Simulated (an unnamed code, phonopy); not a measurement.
# NaF (Villiaumite, Fm-3m): thermal expansion from first principles, part 3 of 3

How much does NaF (Villiaumite) expand with temperature?

What experiment has found for this phase:
- volume expansion coefficient 95.1 1e-6/K and heat capacity C_P per formula unit 46.9 J/mol/K near room temperature (given in “High-Throughput Prediction of Finite-Temperature Properties using the Quasi-Harmonic Approximation”, 2016, arXiv:1603.06924)
- volume expansion coefficient 102.6 1e-6/K near room temperature (given in “Descriptors for thermal expansion in solids”, 2017, arXiv:1701.03966)

unnamed code; DFT PBEsol, scalar-relativistic, plane waves, PAW.

So far, volume expansion coefficient at 300 K (× 1e-6/K): step 7 (free-energy fit) 122; step 9 (free-energy fit) 122.

**11. The series together**

Times are for 4 threads of Arm Neoverse N1, shared host. The series side by side:

```
no.  functional  cutoff (eV)    k-mesh  q-mesh  method  pressure (GPa)  volume expansion coefficient at 298 K (1e-6/K)  C_P at 298 K (J/mol-atom/K)  isothermal bulk modulus at 298 K (GPa)    time  memory (GiB)
  1      pbesol          550     8×8×8   4×4×4    dfpt               0                                           122.0                        24.26                                   39.98  13 min          0.82
  2      pbesol        487.2  12×12×12   4×4×4    dfpt               0                                           121.8                        24.26                                   40.01  26 min           1.6
  3      pbesol        487.2  12×12×12   6×6×6    dfpt               0                                           121.8                        24.26                                   40.01  84 min           1.6
```

The runs together, line volume. Expansion coefficient, volume against temperature; values in 1e-6/K:

```
temperature (K)  pbesol, 550, 8×8×8, 4×4×4, dfpt, 0  pbesol, 487.2, 12×12×12, 4×4×4, dfpt, 0  pbesol, 487.2, 12×12×12, 6×6×6, dfpt, 0
              0                                   0                                        0                                        0
             50                                13.1                                     13.1                                     13.1
            100                                56.5                                     56.4                                     56.4
            150                                84.9                                     84.8                                     84.8
            200                                 102                                      101                                      101
            250                                 113                                      113                                      113
            298                                 122                                      122                                      122
            300                                 122                                      122                                      122
            350                                 131                                      131                                      130
            400                                 139                                      139                                      139
            450                                 148                                      148                                      148
            500                                 159                                      158                                      158
            550                                 171                                      170                                      170
            600                                 186                                      185                                      185
            650                                 205                                      204                                      204
            700                                 231                                      230                                      230
            750                                 269                                      269                                      268
            800                                 335                                      334                                      333
```

The runs together, line C_P. Table of heat capacity, C_P by temperature; values in J/mol-atom/K:

```
temperature (K)  pbesol, 550, 8×8×8, 4×4×4, dfpt, 0  pbesol, 487.2, 12×12×12, 4×4×4, dfpt, 0  pbesol, 487.2, 12×12×12, 6×6×6, dfpt, 0
              0                                   0                                        0                                        0
             50                                3.37                                     3.37                                     3.37
            100                                12.6                                     12.6                                     12.6
            150                                18.2                                     18.2                                     18.2
            200                                21.2                                     21.2                                     21.2
            250                                23.1                                     23.1                                     23.1
            298                                24.3                                     24.3                                     24.3
            300                                24.3                                     24.3                                     24.3
            350                                25.2                                     25.2                                     25.2
            400                                26.1                                     26.0                                     26.0
            450                                26.8                                     26.8                                     26.8
            500                                27.6                                     27.6                                     27.6
            550                                28.4                                     28.4                                     28.4
            600                                29.4                                     29.4                                     29.3
            650                                30.5                                     30.5                                     30.5
            700                                32.1                                     32.0                                     32.0
            750                                34.3                                     34.3                                     34.2
            800                                38.0                                     37.9                                     37.9
```

**12. Quasi-harmonic fit by phonopy**

This step: DFT PBEsol, scalar-relativistic, plane waves, PAW (phonopy 4.10.0).

Table of energy (each curve on its own zero) by volume; values in meV/atom:

```
volume (Å³/atom)  static  F at 0 K  F at 300 K  F at 800 K
          12.402       0      3.95        8.94        22.4
          12.589    0.43      3.41        7.37        17.8
          12.759     1.5      3.63        6.61        14.4
          13.127     5.8      6.15        6.96        8.81
          13.505    12.7      11.3        9.74        5.36
          13.893    22.0      18.9        14.7        3.72
          14.293    33.5      28.7        21.7        3.54
```

The fit gives a volume expansion of 122 × 10⁻⁶/K at 300 K, against 122 at 298 K from the study itself, whose static fit uses more cells.

**13. Results**

```json
{"settings of these figures": "PBEsol, 487.2 eV, k 12×12×12, q 6×6×6", "volume expansion coefficient at 298 K": "121.8 1e-6/K", "C_P at 298 K": "24.26 J/mol-atom/K", "entropy at 298 K": "27.46 J/mol-atom/K", "isothermal bulk modulus at 298 K": "40.01 GPa", "Grüneisen parameter at 298 K": "1.653", "volume at 298 K": "12.89 Å³/atom", "principal linear expansion coefficients at 298 K": "40.59, 40.59, 40.59 1e-6/K"}
```

In words: Near room temperature NaF (Villiaumite) expands by 122 × 10⁻⁶/K in volume by PBEsol, with C_P = 24.3 J/(mol K) per mole of atoms and B_T = 40.0 GPa. Between 298.15 and 800 K the bulk modulus falls by 56 % and the Grüneisen parameter grows; in this range the quasi-harmonic approximation, which lacks anharmonicity at fixed volume, tends to overshoot. C_P at room temperature is 97 % of the classical 3R an atom; C_V is 92 %, and the rest is expansion work. A measured volume expansion coefficient near room temperature is 95.1 1e-6/K (arXiv:1603.06924); the calculated 122 1e-6/K differs by +28 %. A measured heat capacity per formula unit near room temperature is 46.9 J/mol/K (arXiv:1603.06924); the calculated 48.5 J/mol/K differs by +3 %. Changing the q-mesh, k-mesh and cutoff moves the volume expansion at 298 K between 122 and 122 × 10⁻⁶/K, while the CPU time spans a factor of 6.6. The PAW files were made for PBE and are used here under another functional, for which the program regenerates the frozen cores.

[Logs are printed without paths, hosts, clocks, repeated set-up lines and the standing remarks that a program may print on its own settings, such as how far it seeks lower states.]

[Hosts, paths, dates, database ids (printed as entryN), source tags and the programs' standing remarks are cut or masked in the printed files.]

[A step with changed settings may run another functional than the one named; its input shows which.]

[Pressures of single members of a volume series are the stress at the run's cutoff; with an incomplete basis they can lie off −dE/dV of the same runs, and they are not shown converged.]
